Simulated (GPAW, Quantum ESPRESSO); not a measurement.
# YNiC2 (Amm2): the C K absorption edge, part 3 of 4

Aim: the C K edge of YNiC2 (Amm2) by two routes, a Lanczos recursion (XSpectra) and a sum over empty bands (GPAW), to see which features are robust.

Quantum ESPRESSO 7.5 and GPAW 26.7.0; core-hole supercells, plane-wave PAW LDA.

So far. Step 2 (The field without a hole (Quantum ESPRESSO)): The mesh shows no gap, so the system is treated as a metal and the core electron is put at the Fermi level (neutral cell). Step 3 (Spectrum without a core hole, C atom 3 (Quantum …): Main maxima below 24 eV (height): 1.7 eV (1.22), 6.0 eV (1.81), 10.0 eV (1.13), 11.9 eV (1.05), 17.8 eV (1.01) and 20.3 eV (1.12).

### Step 8. Spectrum with XCH, C atom 3 (Quantum ESPRESSO)

Level of this step: X-ray absorption near-edge structure, plane-wave PAW LDA, one-electron final states by a Lanczos continued fraction (Quantum ESPRESSO).

The Lanczos recursion gives the spectrum without computing empty bands; each polarisation needs a run of its own on the full k mesh. xe0 is set between filled and empty states, and states below it are cut, here at the Fermi level, which holds the excited electron. The file of filecore holds the core orbital, taken from the hole-free data set.

File xspectra.in:

```
&input_xspectra
   calculation='xanes_dipole', edge='K'
   prefix='x', outdir='tmp', xiabs=3, xe0=12.9146
   xonly_plot=.false., x_save_file='xanes.sav'
   xniter=3000, xcheck_conv=20, xerror=0.005
   xcoordcrys=.false., xepsilon(1)=1, xepsilon(2)=0, xepsilon(3)=0
/
&plot
   xnepoint=413, xemin=-10, xemax=45, terminator=.true., cut_occ_states=.true.
   xgamma=0.4
/
&pseudos
   filecore='../C.wfc'
/
&cut_occ
   cut_desmooth=0.1, cut_stepl=0.05, cut_stepu=0.05, cut_ierror=1e-5
/
5 5 5 0 0 0
```

xspectra_1.in, as its differences from xspectra.in of step 8:

```diff
@@ -5,3 +5,3 @@
    xniter=3000, xcheck_conv=20, xerror=0.005
-   xcoordcrys=.false., xepsilon(1)=1, xepsilon(2)=0, xepsilon(3)=0
+   xcoordcrys=.false., xepsilon(1)=0, xepsilon(2)=1, xepsilon(3)=0
 /
```

xspectra_2.in, as its differences from xspectra_1.in of step 8:

```diff
@@ -5,3 +5,3 @@
    xniter=3000, xcheck_conv=20, xerror=0.005
-   xcoordcrys=.false., xepsilon(1)=0, xepsilon(2)=1, xepsilon(3)=0
+   xcoordcrys=.false., xepsilon(1)=0, xepsilon(2)=0, xepsilon(3)=1
 /
```

Run with:

```bash
$ OMP_NUM_THREADS=1 mpirun --oversubscribe --bind-to none -np 4 xspectra.x -nk 4 -in xspectra.in > xspectra.out
```

Numbers of over 12 decimals in the logs are rounded to 6 here.

The log of the run:

```text
     [... banner and references ...]
Reading input_file

     calculation: xanes_dipole

     xepsilon  [cartesian coordinates]:   1.000000   0.000000   0.000000

     xonly_plot: FALSE
        => complete calculation: Lanczos + spectrum plot

     filecore (core-wavefunction file): ../C.wfc

     main plot parameters:
        cut_occ_states: TRUE
        gamma_mode:  constant
        -> using xgamma [eV]:  0.40
        xemin [eV]: -10.00
        xemax [eV]:  45.00
        xnepoint:  413
        xe0 [eV]:  12.914600 (energy zero read in input file)

     WARNING: variable ef_r is obsolete

                      Reading SCF save directory: x.save

     tmp/x.save/

     Exchange-correlation= PZ
                           (   1   1   0   0   0   0   0)

     G-vector sticks info

     negative rho (up, down):  5.778E-05 5.776E-05

                           Getting the Fermi energy

     From SCF save directory (spin polarized work):
        ehomo [eV]:   13.2695 (highest occupied level:max of up and down)
        elumo [eV]:   13.2811 (lowest occupied level:min of up and down)
        ef    [eV]:   13.2695

     -> ef (in eV) will be written in x_save_file

                           Energy zero of the spectrum

     -> ef will NOT be used as energy zero of the spectrum
       (because xe0 read in input file)

     G-vector sticks info

     bravais-lattice index     =            0
     lattice parameter (alat)  =      10.8813  a.u.
     unit-cell volume          =    1307.6644 (a.u.)^3
     number of atoms/cell      =           16
     number of atomic types    =            4
     number of electrons       =       117.00
     number of Kohn-Sham states=           77
     kinetic-energy cutoff     =      43.0000  Ry
     charge density cutoff     =     400.0000  Ry
     Exchange-correlation= PZ
                           (   1   1   0   0   0   0   0)

     celldm(1)=  10.881339  celldm(2)=   0.000000  celldm(3)=   0.000000
     celldm(4)=   0.000000  celldm(5)=   0.000000  celldm(6)=   0.000000

     crystal axes: (cart. coord. in units of alat)
               a(1) = (  -0.627027   0.778998   0.000000 )
               a(2) = (   0.627027   0.778998   0.000000 )
               a(3) = (   0.000000   0.000000  -1.038956 )

     reciprocal axes: (cart. coord. in units 2 pi/alat)
               b(1) = ( -0.797414  0.641850  0.000000 )
               b(2) = (  0.797414  0.641850  0.000000 )
               b(3) = (  0.000000  0.000000 -0.962505 )

     ../pp/Y.lda-spn-kjpaw.UPF
     Pseudo is Projector augmented-wave + core cor, Zval = 11.0
     Shape of augmentation charge: PSQ
     Using radial grid of 1223 points,  6 beta functions with:
                l(1) =   0
                l(2) =   0
                l(3) =   1
                l(4) =   1
                l(5) =   2
[...]
Q(r) pseudized with 0 coefficients

     PseudoPot. #2 for Ni:     Pseudo is Projector augmented-wave + core cor, Zval = 10.0

     ../pp/C.lda-n-kjpaw-1sch.UPF
     Pseudo is Projector augmented-wave + core cor, Zval =  5.0
     Shape of augmentation charge: PSQ
     Using radial grid of 1073 points,  4 beta functions with:
[...]
Q(r) pseudized with 0 coefficients

     ../pp/C.lda-n-kjpaw.UPF
     Pseudo is Projector augmented-wave + core cor, Zval =  4.0
     Shape of augmentation charge: PSQ
     Using radial grid of 1073 points,  4 beta functions with:
[...]
l(2) =   0
                l(3) =   1
                l(4) =   1
     Q(r) pseudized with 0 coefficients

     atomic species   valence    mass     pseudopotential
     Y                11.00     1.00000     Y ( 1.00)
     Ni               10.00     1.00000     Ni( 1.00)
     C0                5.00     1.00000     C ( 1.00)
     C                 4.00     1.00000     C ( 1.00)

     Starting magnetic structure
     atomic species   magnetization
     Y               0.000
     Ni              0.200
     C0              0.000
     C               0.000

[...]
14        C      tau(  14) = (   0.3135133   0.5083932  -0.2044501  )
        15        C      tau(  15) = (   0.3135133   0.8978921  -0.7239279  )
        16        C      tau(  16) = (  -0.3135133   0.5083932  -0.2044501  )

     number of k points=   125  Marzari-Vanderbilt smearing, width (Ry)=  0.0150

     Number of k-points >= 100: set verbosity='high' to print them.

     Dense  grid:   176601 G-vectors     FFT dimensions: (  72,  72,  72)

     Smooth grid:    49801 G-vectors     FFT dimensions: (  48,  48,  48)

     The potential is recalculated from file :
     tmp/x.save/charge-density

     negative rho (up, down):  5.778E-05 5.776E-05
     Starting wfcs are  120 atomic wfcs
     Checking if some PAW data can be deallocated...

               Reading core wavefunction file for the absorbing atom

     ../C.wfc successfully read

                              Attributing the PAW radii
                     for the absorbing atom [units: Bohr radius]

        PAW proj 1: r_paw(l= 0)= 1.80  (1.5*r_cut)
        PAW proj 2: r_paw(l= 0)= 1.80  (1.5*r_cut)
        PAW proj 3: r_paw(l= 1)= 2.10  (1.5*r_cut)
        PAW proj 4: r_paw(l= 1)= 2.10  (1.5*r_cut)

        NB: The calculation will not necessary use all these r_paw values.
            - For a edge in the electric-dipole approximation,
              only the r_paw(l=1) values are used.
            - For a K edge in the electric-quadrupole approximation,
              only the r_paw(l=2) values are used.

            - For a L2 or L3 edge in the electric-quadrupole approximation,

              all projectors (s, p and d) are used.

     init_gipaw_1: projectors nearly linearly dependent:
     ntyp =  4, l/n1/n2 =  1 2 1  0.99384611

                          Starting XANES calculation
                     in the electric dipole approximation

     Method of calculation based on the Lanczos recursion algorithm
        - STEP 1: Construction of a kpoint-dependent Lanczos basis,
          in which the Hamiltonian is tridiagonal (each 'iter'
          corresponds to the calculation of one more Lanczos vector)
        - STEP 2: Calculation of the cross-section as a continued fraction
          averaged over the k-points.

     ... Begin STEP 1 ...

        Radial transition matrix element(s) used in the calculation of the
        initial vector of the Lanczos basis (|tilde{phi}_abs> normalized)
        | For PAW proj. (l=1) #1: radial matrix element =   0.223614813
        | For PAW proj. (l=1) #2: radial matrix element =   0.258003909

NB: the    63 k-point are not all listed below because npool=  4
        |-------------------------------------------------------------
        ! k-point #     1:  ( 0.0000,  0.0000,  0.0000),  0.0080,   1
        |-------------------------------------------------------------
 okvan= T
        |   Norm of the initial Lanczos vector: 0.17317954E+00
        |   Estimated error at iter     20:   1.00621791
        |   Estimated error at iter     40:   0.48006029
        |   Estimated error at iter     60:   0.33209329
        |   Estimated error at iter     80:   0.20318900
        |   Estimated error at iter    100:   0.19429781
[...]
!   => CONVERGED at iter    320 with error=  0.00354416
        |-------------------------------------------------------------
        ! k-point #     2:  ( 0.0000,  0.0000, -0.1925),  0.0080,   1
        |-------------------------------------------------------------
 okvan= T
        |   Norm of the initial Lanczos vector: 0.17318085E+00
[...]
!   => CONVERGED at iter    340 with error=  0.00488041
        |-------------------------------------------------------------
     [... 60 further k-points ...]
        ! k-point #    63:  ( 0.0000,  0.5135, -0.3850),  0.0080,   1
        |-------------------------------------------------------------
 okvan= T
        |   Norm of the initial Lanczos vector: 0.17317008E+00
[...]
|   Estimated error at iter    240:   0.00843615
        |   Estimated error at iter    260:   0.02619403
        |   Estimated error at iter    280:   0.01571861
        !   => CONVERGED at iter    300 with error=  0.00151310

     Results of STEP 1 successfully written in x_save_file
     x_save_file name:
     ->  xanes.sav
     x_save_file version:  2

     ... End STEP 1 ...

     ... Begin STEP 2 ...

     The spectrum is calculated using the following parameters:
        xe0 [eV]:   12.9146
        the occupied states are elimintate from the spectrum
        xemin [eV]: -10.00
        xemax [eV]:  45.00
        xnepoint:  413
        constant broadening parameter [eV]:    0.400
        Core level energy [eV]:  -284.2
         (from electron binding energy of neutral atoms in X-ray data booklet)

     Cross-section successfully written in xanes.dat

     ... End STEP 2 ...

                                END JOB XSpectra
```

It took 13 min on 4 MPI ranks of Arm Neoverse V1, shared host; peak memory 0.25 GiB.

The C K spectrum, C atom 3, excited-electron core hole (neutral cell) (energy from the energy zero of the input (xe0, at the border of filled and empty states); intensity scaled to a mean of 1 over the first 20 eV; the points at xe0, where the cut of filled states can leave a spike, are interpolated; polarised curves are means over the symmetry-equivalent atoms):

```csv
E (eV),isotropic,ε ∥ x,ε ∥ y,ε ∥ z
-2.0,0.08,0.10,0.03,0.10
-1.5,0.10,0.14,0.04,0.13
-1.0,0.16,0.22,0.05,0.20
-0.5,0.28,0.41,0.08,0.36
0.0,0.67,1.03,0.15,0.85
0.5,1.12,1.79,0.22,1.36
1.0,1.48,2.19,0.36,1.89
1.5,1.47,1.65,0.53,2.24
2.0,1.17,1.08,0.51,1.91
2.5,1.03,0.88,0.40,1.82
3.0,1.05,0.94,0.37,1.83
3.5,1.10,1.31,0.46,1.54
4.0,1.20,1.65,0.60,1.35
4.5,1.39,1.98,0.74,1.45
5.0,1.57,2.24,0.85,1.61
5.5,1.53,2.20,0.89,1.50
6.0,1.18,1.60,0.70,1.24
6.5,0.86,1.04,0.52,1.02
7.0,0.62,0.70,0.40,0.76
7.5,0.53,0.50,0.48,0.62
8.0,0.72,0.56,0.84,0.77
8.5,0.92,0.67,1.13,0.97
9.0,1.05,0.83,1.21,1.12
9.5,1.14,0.81,1.33,1.28
10.0,1.05,0.66,1.32,1.18
10.5,1.03,0.65,1.46,0.97
11.0,1.11,0.67,1.84,0.81
11.5,1.20,0.73,2.15,0.71
12.0,1.11,0.69,1.92,0.72
12.5,0.95,0.47,1.68,0.69
13.0,0.98,0.34,1.93,0.68
13.5,0.93,0.33,1.84,0.61
14.0,0.84,0.39,1.59,0.55
14.5,0.75,0.45,1.25,0.56
15.0,0.81,0.44,1.29,0.69
15.5,0.82,0.42,1.26,0.78
16.0,0.82,0.40,1.26,0.81
16.5,0.78,0.39,1.20,0.75
17.0,0.81,0.40,1.30,0.73
17.5,0.78,0.47,1.17,0.72
18.0,0.75,0.53,1.05,0.68
18.5,0.80,0.66,1.09,0.64
19.0,0.84,0.81,1.14,0.58
19.5,0.87,0.89,1.14,0.57
20.0,0.86,0.92,1.06,0.61
20.5,0.75,0.82,0.90,0.53
21.0,0.71,0.79,0.86,0.49
21.5,0.69,0.74,0.84,0.49
22.0,0.61,0.66,0.71,0.47
22.5,0.60,0.70,0.61,0.48
23.0,0.64,0.78,0.59,0.54
23.5,0.63,0.80,0.55,0.52
24.0,0.68,0.97,0.57,0.51
24.5,0.64,0.94,0.50,0.49
25.0,0.56,0.73,0.46,0.48
25.5,0.57,0.68,0.52,0.51
26.0,0.54,0.62,0.47,0.52
26.5,0.51,0.56,0.42,0.54
27.0,0.52,0.52,0.42,0.60
27.5,0.51,0.49,0.41,0.62
28.0,0.47,0.43,0.40,0.58
28.5,0.44,0.38,0.38,0.56
29.0,0.41,0.36,0.37,0.50
29.5,0.43,0.42,0.40,0.48
30.0,0.47,0.48,0.40,0.53
30.5,0.48,0.46,0.43,0.56
31.0,0.47,0.43,0.44,0.53
31.5,0.48,0.39,0.50,0.55
32.0,0.55,0.41,0.62,0.61
```

Main maxima below 24 eV (height): 1.2 eV (1.54), 5.2 eV (1.60), 9.5 eV (1.14), 11.6 eV (1.21), 13.2 eV (1.00) and 19.8 eV (0.88). 

The total-energy difference is 286.74 eV. One term is added: -6.67 eV, since the hole is spin-paired here and a spin-polarised one costs that much less in the free atom (computed apart). The photon energy is then 280.07 eV. The functional leaves an error in such absolute values: in the free atom LDA prices this hole 2.9 eV below PBE (computed apart), and PBE is itself good to a few eV.

### Step 9. Another broadening

The final state's lifetime shortens with energy, so measured features broaden above the edge; the saved Lanczos coefficients are redrawn with a width that grows.

File xspectra_plot.in:

```
&input_xspectra
   calculation='xanes_dipole', edge='K'
   prefix='x', outdir='tmp', xiabs=3, xe0=12.9146
   xonly_plot=.true., x_save_file='xanes.sav'
   xniter=3000, xcheck_conv=20, xerror=0.005
   xcoordcrys=.false., xepsilon(1)=1, xepsilon(2)=0, xepsilon(3)=0
/
&plot
   xnepoint=413, xemin=-10, xemax=45, terminator=.true., cut_occ_states=.true.
   gamma_mode='variable', gamma_energy(1)=4, gamma_energy(2)=25, gamma_value(1)=0.3, gamma_value(2)=2.5
/
&pseudos
   filecore='../C.wfc'
/
&cut_occ
   cut_desmooth=0.1, cut_stepl=0.05, cut_stepu=0.05, cut_ierror=1e-5
/
5 5 5 0 0 0
```

Run with:

```bash
$ OMP_NUM_THREADS=1 xspectra.x -in xspectra_plot.in > xspectra_plot.out
```

The log of the run:

```text
     [... banner and references ...]
Reading input_file
     -------------------------------------------------------------------------

     calculation: xanes_dipole

     xonly_plot: TRUE
        => only the spectrum plot

     main plot parameters:
        cut_occ_states: TRUE
        gamma_mode:  variable
        -> first, constant up to point ( 4.00, 0.30) [eV]
        -> then, linear up to point (25.00, 2.50) [eV]
        -> finally, constant up to xemax
        xemin [eV]: -10.00
        xemax [eV]:  45.00
        xnepoint:  413
[...]
xemin [eV]: -10.00
        xemax [eV]:  45.00
        xnepoint:  413
        energy-dependent broadening parameter:
         -> first, constant up to point ( 4.00, 0.30) [eV]
         -> then, linear up to point (25.00, 2.50) [eV]
         -> finally, constant up to xemax
        Core level energy [eV]:  -284.2
         (from electron binding energy of neutral atoms in X-ray data booklet)

     Cross-section successfully written in xanes.dat

     -------------------------------------------------------------------------
                                END JOB XSpectra
     -------------------------------------------------------------------------
[key lines of the parts left out:]
Fermi level [eV]:  13.2695
```

The job ended after 11 s (1 MPI rank; peak memory 0.04 GiB).

With a Lorentzian half width 0.3 eV up to 4 eV, rising linearly to 2.5 eV at 25 eV, the maxima are 1.3 eV (1.68), 5.1 eV (1.60) and 11.2 eV (1.05).

### Step 10. The field without a hole (GPAW)

The second program starts from its own ground state, on the same cell and functional.

File scf.py:

```python
import numpy as np
from ase import Atoms
from ase.parallel import parprint, paropen
from gpaw import GPAW, PW, FermiDirac, Mixer, MixerDif, setup_paths
from gpaw.test import gen
setup_paths.insert(0, '.')
gen('C', name='nch1s', xcname='LDA', corehole=(1, 0, 0), write_xml=True)
from gpaw.mpi import world
world.barrier()

atoms = Atoms('YNiC2',
    cell=[[3.61051776, 0, 0],
     [0, 2.24279581, 2.99123466],
     [0, -2.24279581, 2.99123466]],
    scaled_positions=[[0, 0.00313647, 0.00313647],
     [0.5, 0.61343209, 0.61343209],
     [0.5, 0.15059106, 0.45584038],
     [0.5, 0.45584038, 0.15059106]],
    magmoms=[0.0, 2.0, 0.0, 0.0],
    pbc=True)
atoms.calc = calc = GPAW(legacy_gpaw=True, mode=PW(500, force_complex_dtype=True), xc='LDA', setups={2: 'nch1s'},
    kpts={'size': (7, 7, 7), 'gamma': True}, occupations=FermiDirac(0.05),
    charge=0, mixer=MixerDif(0.05, 8, 50), maxiter=150,
    convergence={'density': 0.0001, 'eigenstates': 1e-6}, txt='scf.txt')
energy = atoms.get_potential_energy() + calc.get_reference_energy()
ef = calc.get_fermi_level()
out = dict(energy=energy, fermi=ef, forces=atoms.get_forces().tolist(), magmoms=atoms.get_magnetic_moments().tolist())
parprint(f'all-electron energy {energy:.4f} eV, Fermi level {ef:.4f} eV')
ev = np.array([[calc.get_eigenvalues(k, s) for k in range(len(calc.get_ibz_k_points()))] for s in range(calc.get_number_of_spins())])
out['homo'], out['lumo'], out['counts'] = ev[ev < ef].max(), ev[ev > ef].min(), sorted(set((ev < ef).sum((0, 2)).tolist()))
out['filled'] = (ev[:, 0] < ef).sum(1).tolist()
import json
with paropen('out.json', 'w') as f:
    json.dump(out, f)
```

Run with:

```bash
$ OMP_NUM_THREADS=1 mpirun -n 4 gpaw python scf.py
```

The log of the run:

```text
Input parameters:
  convergence: {density: 0.0001,
                eigenstates: 1e-06}
  kpts: {gamma: True,
         size: (7, 7, 7)}
  maxiter: 150
  mixer: {backend: pulay,
          beta: 0.05,
          method: difference,
          nmaxold: 8,
          weight: 50}
  mode: {ecut: 500.0,
         force_complex_dtype: True,
         name: pw}
  occupations: {fixmagmom: False,
                name: fermi-dirac,
[...]
2s(2) :    -0.501207     1.045313
*s    :     0.498793
2p(2) :    -0.198967     0.954320
*p    :     0.801033
*d    :     0.000000
--------------------------------

Diagonalizing with gridspacing h=0.050

state   all-electron     PAW
-------------------------------
2s:      -0.501207    -0.501829
2p:      -0.198967    -0.199729
*d:                    0.045938
*f:                    0.074849
-------------------------------
all-electron energy -135361.6996 eV, Fermi level 9.2453 eV
[key lines of the parts left out:]
Converged after 15 iterations.
Dipole moment: (-0.000000, 0.000000, -3.557149) |e|*Ang
Free energy:    -35.616929
Fermi level: 9.24530
```

The mesh shows no gap, so the system is treated as a metal and the core electron is put at the Fermi level (neutral cell).

### Step 11. Reference energy of the supercell (GPAW)

Total energies of two programs can't be mixed, so the cell and mesh of GPAW's hole run get a reference energy of their own.

Changes to scf.py since step 10:

```diff
@@ -10,14 +10,26 @@
 
-atoms = Atoms('YNiC2',
-    cell=[[3.61051776, 0, 0],
-     [0, 2.24279581, 2.99123466],
-     [0, -2.24279581, 2.99123466]],
-    scaled_positions=[[0, 0.00313647, 0.00313647],
-     [0.5, 0.61343209, 0.61343209],
-     [0.5, 0.15059106, 0.45584038],
-     [0.5, 0.45584038, 0.15059106]],
-    magmoms=[0.0, 2.0, 0.0, 0.0],
+atoms = Atoms('Y4Ni4C8',
+    cell=[[-3.61051776, 4.48559162, 0],
+     [3.61051776, 4.48559162, 0],
+     [0, 0, -5.98246932]],
+    scaled_positions=[[0, 0, 0.99686353],
+     [0.25, 0.25, 0.49686353],
+     [0.5, 0.5, 0.99686353],
+     [0.75, 0.75, 0.49686353],
+     [0.75, 0.25, 0.38656791],
+     [0, 0.5, 0.88656791],
+     [0.25, 0.75, 0.38656791],
+     [0.5, 0, 0.88656791],
+     [0.67368767, 0.17368767, 0.69678428],
+     [0.92368767, 0.42368767, 0.19678428],
+     [0.17368767, 0.67368767, 0.69678428],
+     [0.42368767, 0.92368767, 0.19678428],
+     [0.82631233, 0.32631233, 0.69678428],
+     [0.07631233, 0.57631233, 0.19678428],
+     [0.32631233, 0.82631233, 0.69678428],
+     [0.57631233, 0.07631233, 0.19678428]],
+    magmoms=[0.0, 0.0, 0.0, 0.0, 2.0, 2.0, 2.0, 2.0, 0.0, 0.0, 0.0, 0.0, 0.0, 0.0, 0.0, 0.0],
     pbc=True)
-atoms.calc = calc = GPAW(legacy_gpaw=True, mode=PW(500, force_complex_dtype=True), xc='LDA', setups={2: 'nch1s'},
-    kpts={'size': (7, 7, 7), 'gamma': True}, occupations=FermiDirac(0.05),
+atoms.calc = calc = GPAW(legacy_gpaw=True, mode=PW(500, force_complex_dtype=True), xc='LDA', setups={8: 'nch1s'},
+    kpts={'size': (3, 3, 3), 'gamma': True}, occupations=FermiDirac(0.1),
     charge=0, mixer=MixerDif(0.05, 8, 50), maxiter=150,
```

The log of the run:

```text
Input parameters:
  convergence: {density: 0.0001,
                eigenstates: 1e-06}
  kpts: {gamma: True,
         size: (3, 3, 3)}
  maxiter: 150
  mixer: {backend: pulay,
          beta: 0.05,
          method: difference,
          nmaxold: 8,
          weight: 50}
  mode: {ecut: 500.0,
         force_complex_dtype: True,
         name: pw}
  occupations: {fixmagmom: False,
                name: fermi-dirac,
[...]
2s(2) :    -0.501207     1.045313
*s    :     0.498793
2p(2) :    -0.198967     0.954320
*p    :     0.801033
*d    :     0.000000
--------------------------------

Diagonalizing with gridspacing h=0.050

state   all-electron     PAW
-------------------------------
2s:      -0.501207    -0.501829
2p:      -0.198967    -0.199729
*d:                    0.045938
*f:                    0.074849
-------------------------------
all-electron energy -541446.8294 eV, Fermi level 9.2212 eV
[key lines of the parts left out:]
Converged after 19 iterations.
Dipole moment: (0.000000, 0.000000, -7.782465) |e|*Ang
Free energy:   -142.561794
Fermi level: 9.22122
```

Reference energy: -541446.829 eV with the cores included.

(Part 3 of 4 ends here.)

[Banner, clock and machine lines of the logs are left out without a mark of their own.]

[Logs are printed without paths, hosts, clocks, repeated set-up lines and the standing remarks that a program may print on its own settings, such as how far it seeks lower states.]

[Hosts, paths, dates, database ids (printed as entryN), source tags and the programs' standing remarks are cut or masked in the printed files.]

[Lists of maxima count a maximum above −3 eV only where it reaches 4 % of the highest in the window and stands out from its surroundings by 2 % of it (1.5 % where it reaches 55 %); shoulders and weaker maxima are passed over, and of the rest the first, up to two pre-edge ones and the few strongest are named.]
